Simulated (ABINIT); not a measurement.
# A GW chain in ABINIT: WO3 (Pm-3m)

How does a plane-wave GW calculation on WO3 (Pm-3m) run from the first input to the gap?

Main program and level: ABINIT 10.8.3; LDA and many-body steps on it, plane waves.

### 1. Set-up

The structure is cubic, space group Pm-3m (No. 221). Conventional cell: a = 3.806 Å, b = 3.806 Å, c = 3.806 Å, α = 90.00°, β = 90.00°, γ = 90.00°. W has 6 O at 1.90 Å nearest. Nearest to O lie 2 W at 1.90 Å. Farther neighbours and most contacts between anions are not listed.

The cell and positions are those that the Materials Project relaxed with its own functionals (PBE, PBE+U or r2SCAN), kept fixed. Spin-orbit coupling is left out unless a step names it.

### 2. Ground state

This step: ABINIT 10.8.3; DFT, LDA, plane waves, norm-conserving pseudopotentials.

The ground-state density comes first.

Contents of run.abi:

```
acell 3*1.0 Angstrom
rprim 
  3.806204750000 0.000000000000 0.000000000000
  0.000000000000 3.806204750000 0.000000000000
  0.000000000000 0.000000000000 3.806204750000
ntypat 2
znucl 74 8
natom 4
typat 1 2 2 2
xred 
  0.000000000000 0.000000000000 0.000000000000
  0.000000000000 0.000000000000 0.500000000000
  0.000000000000 0.500000000000 0.000000000000
  0.500000000000 0.000000000000 0.000000000000
pp_dirpath "pseudos"
pseudos "W.upf, O.upf"
ecut 36
ngkpt 6 6 6
nshiftk 1
shiftk 0 0 0
kptopt 1
chksymbreak 0
nband 22
occopt 1
tolvrs 1e-10
nstep 60
prtwf 0
indata_prefix "in"
outdata_prefix "out"
tmpdata_prefix "tmp"
```

Command:

```console
$ OMP_NUM_THREADS=1 mpirun -n 4 abinit run.abi > log
```

Numbers of over 12 decimals in the logs are rounded to 6 here.

The log of the run:

```text
.Version 10.8.3 of ABINIT. v10.8.2 released Aug 2026.

 Symmetries : space group Pm -3 m (#221); Bravais cP (primitive cubic)
================================================================================
 Values of the parameters that define the memory need of the present run
     intxc =       0    ionmov =       0      iscf =       7    lmnmax =       8
     lnmax =       8     mgfft =      40  mpssoang =       4    mqgrid =    3001
     natom =       4  nloc_mem =       1    nspden =       1   nspinor =       1
    nsppol =       1      nsym =      48    n1xccc =    2501    ntypat =       2
    occopt =       1   xclevel =       1
-    mband =          22        mffmem =           1         mkmem =           5
       mpw =        3872          nfft =       64000          nkpt =          20
================================================================================
  Rough estimation (10% accuracy) of disk space for files :
================================================================================

--------------------------------------------------------------------------------
------------- Echo of variables that govern the present computation ------------
--------------------------------------------------------------------------------
 -outvars: echo values of preprocessed input variables --------
            acell      1.8897261259E+00  1.8897261259E+00  1.8897261259E+00 Bohr

      chksymbreak           0
             ecut      3.60000000E+01 Hartree
-          fftalg         312

              ixc       -1012
              kpt      0.00000000E+00  0.00000000E+00  0.00000000E+00
                       1.66666667E-01  0.00000000E+00  0.00000000E+00
                       3.33333333E-01  0.00000000E+00  0.00000000E+00
                       5.00000000E-01  0.00000000E+00  0.00000000E+00
                       1.66666667E-01  1.66666667E-01  0.00000000E+00
                       3.33333333E-01  1.66666667E-01  0.00000000E+00
                       5.00000000E-01  1.66666667E-01  0.00000000E+00
                       3.33333333E-01  3.33333333E-01  0.00000000E+00
                       5.00000000E-01  3.33333333E-01  0.00000000E+00
   [... 9 further rows ...]
                       5.00000000E-01  5.00000000E-01  3.33333333E-01
                       5.00000000E-01  5.00000000E-01  5.00000000E-01
         kptrlatt        6    0    0      0    6    0      0    0    6
          kptrlen      4.31561073E+01
P           mkmem           5
            natom           4
            nband          22
            ngfft          40      40      40
             nkpt          20
            nstep          60
             nsym          48
           ntypat           2
              occ      2.000000  2.000000  2.000000  2.000000  2.000000  2.000000
                       2.000000  2.000000  2.000000  2.000000  2.000000  2.000000
                       2.000000  2.000000  2.000000  2.000000  0.000000  0.000000
                       0.000000  0.000000  0.000000  0.000000
            prtwf           0
            rprim      3.8062047500E+00  0.0000000000E+00  0.0000000000E+00
[...]
spgroup         221

           tolvrs      1.00000000E-10

             xred      0.0000000000E+00  0.0000000000E+00  0.0000000000E+00
[...]
znucl       74.00000    8.00000

================================================================================

 chkinp: Checking input parameters for consistency.

================================================================================
== DATASET  1 ==================================================================
-   mpi_nproc: 4, omp_nthreads: 1 (-1 if OMP is not activated)

--- !DatasetInfo
iteration_state: {dtset: 1, }
dimensions: {natom: 4, nkpt: 20, mband: 22, nsppol: 1, nspinor: 1, nspden: 1, mpw: 3872, }
cutoff_energies: {ecut:  36.0, pawecutdg:  -1.0, }
electrons: {nelect:   3.20000000E+01, charge:   0.00000000E+00, occopt:   1.00000000E+00, tsmear:   1.00000000E-02, }

 Real(R)+Recip(G) space primitive vectors, cartesian coordinates (Bohr,Bohr^-1):
 R(1)=  7.1926846  0.0000000  0.0000000  G(1)=  0.1390301  0.0000000  0.0000000
 R(2)=  0.0000000  7.1926846  0.0000000  G(2)=  0.0000000  0.1390301  0.0000000
 R(3)=  0.0000000  0.0000000  7.1926846  G(3)=  0.0000000  0.0000000  0.1390301
 Unit cell volume ucvol=  3.7211146E+02 bohr^3
 Angles (23,13,12)=  9.00000000E+01  9.00000000E+01  9.00000000E+01 degrees

 getcut: wavevector=  0.0000  0.0000  0.0000  ngfft=  40  40  40
         ecut(hartree)=     36.000   => boxcut(ratio)=   2.05898

--- Pseudopotential description ------------------------------------------------
- W Generated using ONCVPSP code by D. R. Hamann
- 74.00000  14.00000  180309                  znucl, zion, pspdat
12 -1012 3 -1 1380                            pspcod,pspxc,lmax,lloc,mmax
     nproj     2     2     2     2
  pspatm : epsatm=   11.27607432
         --- l  ekb(1:nproj) -->
[...]
pspatm: atomic psp has been read  and splines computed

- O Generated using ONCVPSP code by D. R. Hamann
-  8.00000   6.00000  201201                  znucl, zion, pspdat
12 -1012 2 -1 926                             pspcod,pspxc,lmax,lloc,mmax
     nproj     2     2     1     0
  pspatm : epsatm=    6.27558587
[...]
ETOT  1  -124.93490588266    -1.249E+02 2.527E-01 1.438E+03
 ETOT  2  -123.23268081112     1.702E+00 9.850E-02 6.204E+03
 ETOT  3  -125.50482118032    -2.272E+00 2.964E-02 8.231E+01
 ETOT  4  -125.51650341114    -1.168E-02 1.932E-02 3.979E+01
 ETOT  5  -125.52348219160    -6.979E-03 1.538E-02 7.705E+00
 ETOT  6  -125.52591323295    -2.431E-03 1.351E-02 6.079E-02
 ETOT  7  -125.52593251018    -1.928E-05 6.008E-03 4.718E-03
 ETOT  8  -125.52593326201    -7.518E-07 3.724E-03 3.439E-04
 ETOT  9  -125.52593329774    -3.573E-08 1.684E-03 5.285E-05
 ETOT 10  -125.52593331592    -1.818E-08 7.813E-04 4.089E-07
 ETOT 11  -125.52593331600    -7.877E-11 3.293E-04 3.473E-09
 ETOT 12  -125.52593331600    -7.105E-14 1.606E-04 4.256E-11

 At SCF step   12       vres2   =  4.26E-11 < tolvrs=  1.00E-10 =>converged.

 Cartesian components of stress tensor (hartree/bohr^3)
  sigma(1 1)=  2.84296658E-04  sigma(3 2)=  0.00000000E+00
  sigma(2 2)=  2.84296658E-04  sigma(3 1)=  0.00000000E+00
  sigma(3 3)=  2.84296658E-04  sigma(2 1)=  0.00000000E+00

--- !ResultsGS
iteration_state: {dtset: 1, }
comment   : Summary of ground state results
lattice_vectors:
- [  7.1926846,   0.0000000,   0.0000000, ]
- [  0.0000000,   7.1926846,   0.0000000, ]
- [  0.0000000,   0.0000000,   7.1926846, ]
lattice_lengths: [   7.19268,    7.19268,    7.19268, ]
lattice_angles: [ 90.000,  90.000,  90.000, ] # degrees, (23, 13, 12)
lattice_volume:   3.7211146E+02
convergence: {deltae: -7.105E-14, res2:  4.256E-11, residm:  1.606E-04, diffor: null, }
etotal    :  -1.25525933E+02
entropy   :   0.00000000E+00
fermie    :   1.27486584E-01
cartesian_stress_tensor: # hartree/bohr^3
- [  2.84296658E-04,   0.00000000E+00,   0.00000000E+00, ]
- [  0.00000000E+00,   2.84296658E-04,   0.00000000E+00, ]
- [  0.00000000E+00,   0.00000000E+00,   2.84296658E-04, ]
pressure_GPa:  -8.3643E+00
xred      :
- [  0.0000E+00,   0.0000E+00,   0.0000E+00,  W]
- [  0.0000E+00,   0.0000E+00,   5.0000E-01,  O]
- [  0.0000E+00,   5.0000E-01,   0.0000E+00,  O]
- [  5.0000E-01,   0.0000E+00,   0.0000E+00,  O]
cartesian_forces: # hartree/bohr
- [ -0.00000000E+00,  -0.00000000E+00,  -0.00000000E+00, ]
- [ -0.00000000E+00,  -0.00000000E+00,  -0.00000000E+00, ]
- [ -0.00000000E+00,  -0.00000000E+00,  -0.00000000E+00, ]
- [ -0.00000000E+00,  -0.00000000E+00,  -0.00000000E+00, ]
force_length_stats: {min:   0.00000000E+00, max:   0.00000000E+00, mean:   0.00000000E+00, }

 Integrated electronic density in atomic spheres:
 ------------------------------------------------
 Atom  Sphere_radius  Integrated_density
[...]
4        2.00000          6.32275012
================================================================================

 ----iterations are completed or convergence reached----

 Mean square residual over all n,k,spin=   82.463E-08; max=  16.062E-05
 reduced coordinates (array xred) for    4 atoms
       0.000000000000      0.000000000000      0.000000000000
       0.000000000000      0.000000000000      0.500000000000
       0.000000000000      0.500000000000      0.000000000000
       0.500000000000      0.000000000000      0.000000000000
 rms dE/dt=  0.0000E+00; max dE/dt=  0.0000E+00; dE/dt below (all hartree)
    1       0.000000000000      0.000000000000      0.000000000000
    2       0.000000000000      0.000000000000      0.000000000000
    3       0.000000000000      0.000000000000      0.000000000000
    4       0.000000000000      0.000000000000      0.000000000000

 cartesian coordinates (angstrom) at end:
    1      0.000000     0.000000     0.000000
    2      0.000000     0.000000     1.903102
    3      0.000000     1.903102     0.000000
    4      1.903102     0.000000     0.000000

 cartesian forces (hartree/bohr) at end:
    1     -0.000000    -0.000000    -0.000000
    2     -0.000000    -0.000000    -0.000000
    3     -0.000000    -0.000000    -0.000000
    4     -0.000000    -0.000000    -0.000000
 frms,max,avg= 0.0000000E+00 0.0000000E+00   0.000E+00  0.000E+00  0.000E+00 h/b

 cartesian forces (eV/Angstrom) at end:
    1     -0.000000    -0.000000    -0.000000
    2     -0.000000    -0.000000    -0.000000
    3     -0.000000    -0.000000    -0.000000
    4     -0.000000    -0.000000    -0.000000
 frms,max,avg= 0.0000000E+00 0.0000000E+00   0.000E+00  0.000E+00  0.000E+00 e/A
 length scales=  1.889726125908  1.889726125908  1.889726125908 bohr
              =  1.000000000000  1.000000000000  1.000000000000 angstroms
 prteigrs : about to open file out_EIG
 Fermi (or HOMO) energy (hartree) =   0.12749   Average Vxc (hartree)=  -0.38549
 Eigenvalues (hartree) for nkpt=  20  k points:
 kpt#   1, nband= 22, wtk=  0.00463, kpt=  0.0000  0.0000  0.0000 (reduced coord)
  -2.62099   -1.30486   -1.30486   -1.30486   -0.53834   -0.50744   -0.50744    0.01231
   0.01231    0.01231    0.08420    0.08420    0.08420    0.08837    0.08837    0.08837
   0.14724    0.14724    0.14724    0.33490    0.33490    0.36615
 prteigrs : prtvol=0 or 1, do not print more k-points.

--- !EnergyTerms
iteration_state     : {dtset: 1, }
comment             : Components of total free energy in Hartree
kinetic             :  5.31384104913144E+01
hartree             :  3.66852544276442E+01
xc                  : -2.86712977226158E+01
Ewald energy        : -7.20671786801672E+01
psp_core            :  2.58871529363210E+00
local_psp           : -1.21940556100706E+02
non_local_psp       :  4.74071897489853E+00
total_energy        : -1.25525933316000E+02
total_energy_eV     : -3.41573465534893E+03
band_energy         : -1.58764782768342E+01

 Cartesian components of stress tensor (hartree/bohr^3)
  sigma(1 1)=  2.84296658E-04  sigma(3 2)=  0.00000000E+00
  sigma(2 2)=  2.84296658E-04  sigma(3 1)=  0.00000000E+00
  sigma(3 3)=  2.84296658E-04  sigma(2 1)=  0.00000000E+00

-Cartesian components of stress tensor (GPa)         [Pressure= -8.3643E+00 GPa]
- sigma(1 1)=  8.36429646E+00  sigma(3 2)=  0.00000000E+00
- sigma(2 2)=  8.36429646E+00  sigma(3 1)=  0.00000000E+00
- sigma(3 3)=  8.36429646E+00  sigma(2 1)=  0.00000000E+00

== END DATASET(S) ==============================================================
================================================================================

 -outvars: echo values of variables after computation  --------
           etotal     -1.2552593332E+02
            nband          22
             nkpt          20
          spgroup         221
 [... the other variables as echoed above ...]

 Calculation completed.
```

Run time: 18 s. Hardware: 4 MPI ranks of Arm Neoverse V2, shared host; peak memory 0.31 GiB; 71 s of CPU time.

Numbers from this step:

```
total energy               : -3415.7347 eV
gap                        : 0.5374 eV
k of the valence top       : 0.5, 0.5, 0.5
k of the conduction bottom : 0, 0, 0
least direct gap           : 1.602 eV
pressure                   : -8.364 GPa
```

The gap is indirect, with the least direct gap 1.06 eV higher.

The cutoff was set for levels, not for stress, so the pressure can be off by some GPa.

[end of part 1 of 3]

[Paths, hosts, dates, memory and timing lines, banners, echoed tables and standing remarks are left out of the program output.]

[Logs are printed without paths, hosts, clocks, repeated set-up lines and the standing remarks that a program may print on its own settings, such as how far it seeks lower states.]

[Runs of the session that timed out or met a known fault of the program may be left out.]

[Hosts, paths, dates, database ids (printed as entryN), source tags and the programs' standing remarks are cut or masked in the printed files.]

[G0W0 gaps are taken among the corrected bands and points alone; a level outside them can change the order at an edge.]

[Where the unnamed code stands beside ABINIT at settings called matched, ABINIT's density can come from a denser mesh and the files from another edition; pairs whose starting gaps differed by over 0.03 eV were left out, so agreement reads better than it is.]
